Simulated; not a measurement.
# EuZn2As2: which magnetic order is lowest

A self-consistent run ends on one state, which hangs on the start. Several orders of EuZn2As2 are therefore started and their energies compared.

Calculated with an electronic-structure code; PBE with U = 6 eV on Eu f; plane-wave spin-polarised DFT, collinear, default PAW files, self-consistent single point.

The experiments to compare with:

“Canted antiferromagnetic order in EuZn2As2 single crystals” (2022, pmc:9427830) reports for EuZn2As2, trigonal, by VSM magnetization (single crystal from Sn flux, 2 K): moment (saturation moment per Eu) 7 μB [field-saturated moment, given as a rounded value matching the Eu2+ expectation].

**1. The structure**

It takes space group P-3m1 (No. 164, trigonal). Conventional cell: a = 4.207 Å, b = 4.207 Å, c = 7.088 Å, α = 90.00°, β = 90.00°, γ = 120.00°. Eu has 6 As at 3.08 Å nearest. Nearest to Zn lie 4 As at 2.53 to 2.59 Å. As has 4 Zn at 2.53 to 2.59 Å and 3 Eu at 3.08 Å nearest. Farther neighbours are not listed.

**2. Order 1, typed as ferro +**

A self-consistent run from these starting moments shows which magnetic state they lead to.

All moments start parallel, the simplest order.

input.yaml reads:

```yaml
crystal:
  lattice:
    - [4.2070070711, 0.0, 0.0]
    - [-2.1035035355, 3.6433749974, 0.0]
    - [0.0, 0.0, 7.0875974526]
  atoms:
    - { symbol: Eu, position: [0.0, 0.0, 0.0], spin: 7.0 }
    - { symbol: Zn, position: [0.66666667, 0.33333333, 0.36750673] }
    - { symbol: Zn, position: [0.33333333, 0.66666667, 0.63249327] }
    - { symbol: As, position: [0.66666667, 0.33333333, 0.73305313] }
    - { symbol: As, position: [0.33333333, 0.66666667, 0.26694687] }
magnetization:
  spin_polarized: true
kpoints:
  mp_grid: { grid: [10, 10, 6] }
hamiltonian:
  xc: pbe
  hubbard: { sites: [{ species: Eu, l: f, u_eff: 6.0 }] }
scf:
  occupations: { method: fermi_dirac, width: 0.15 }
  lower_state_search: "off"
checkpoint:
  write: ground.run
  compress: false
  write_wavefunctions: false
  write_every: 100000
```

Started as:

```console
$ dft run input.yaml --threads 4 --pin off --max-ram 8192MiB --backend cpu --events-out ev --progress --plain --runs-dir out
```

Then come: start 2: antiferro q=(0,1/2,0) +−; the states side by side. Settings of the main run: cutoff 420 eV, 10×10×6 k-mesh, Fermi-Dirac occupations, smearing width 0.15 eV, search for lower states off, start orbitals atoms.

In doubt: couplings from runs with rigid moments are approximate, which bears on exchange couplings and what follows from them.

Q: Predict the largest site moment in that state.

The site moments add up to 6.82 μB, near the cell's 7.00 μB; the rest lies between the atoms. Of the runs that finished, the ferromagnetic state from the start «ferro +» lies lowest, with moments up to 6.89 μB, 3.9 meV a magnetic atom below the next, an antiferromagnetic state. The moments on Eu change by no more than 1 % between the orders, so they keep their size.

* lowest state found: ferromagnetic (started as ferro +)
* largest site moment in that state: 6.89 μB
* next state: antiferromagnetic, 3.88 meV a magnetic atom higher

A coupling run on the lowest state with moments reads a negative rotation (-0.43 meV a cell at q = (0.00, 0.00, -0.50) of its cell, a point of a coarse mesh), so another order, collinear or not, may lie lower; for orders in the ranking the self-consistent energies outweigh this reading.

Calculation against experiment:

| quantity | measured | PBE with U = 6 eV on Eu f |
| --- | --- | --- |
| moment (net of the parallel state, a Eu) (μB) | 7 | 7.00 (-0.0 %) |

Measured values from pmc:9427830 (2022).

How well it matches: The moment matches within 0.05 %. No cell relaxation is part of this session.

Measured cost of this study's runs, whether or not they are used above (PBE+U, spin-polarised, EuZn2As2, cutoff 420 eV), all on 4 threads of Arm Neoverse V2, shared host:

| run | atoms | k-mesh | wall time |
| --- | --- | --- | --- |
| SCF | 5 | 10×10×6 | 28 s |
| SCF | 10 | 10×5×6 | 70 s |
| SCF, exchange couplings and bands, from a saved state | 5 | 10×10×6 | 52 s |

Each time is that of one step. Some steps read the files of earlier runs, which need not all be listed here.

[Logs and program files are shortened in this print: banners, set-up blocks, solver, clock and traceback lines can be left out without a mark of their own.]

[Logs are printed without paths, hosts, clocks, repeated set-up lines and the standing remarks that a program may print on its own settings, such as how far it seeks lower states.]

[Hosts, paths, dates, database ids (printed as entryN), source tags and the programs' standing remarks are cut or masked in the printed files.]

[Where a cell is said to come from a database of computed structures, the database is the Materials Project.]
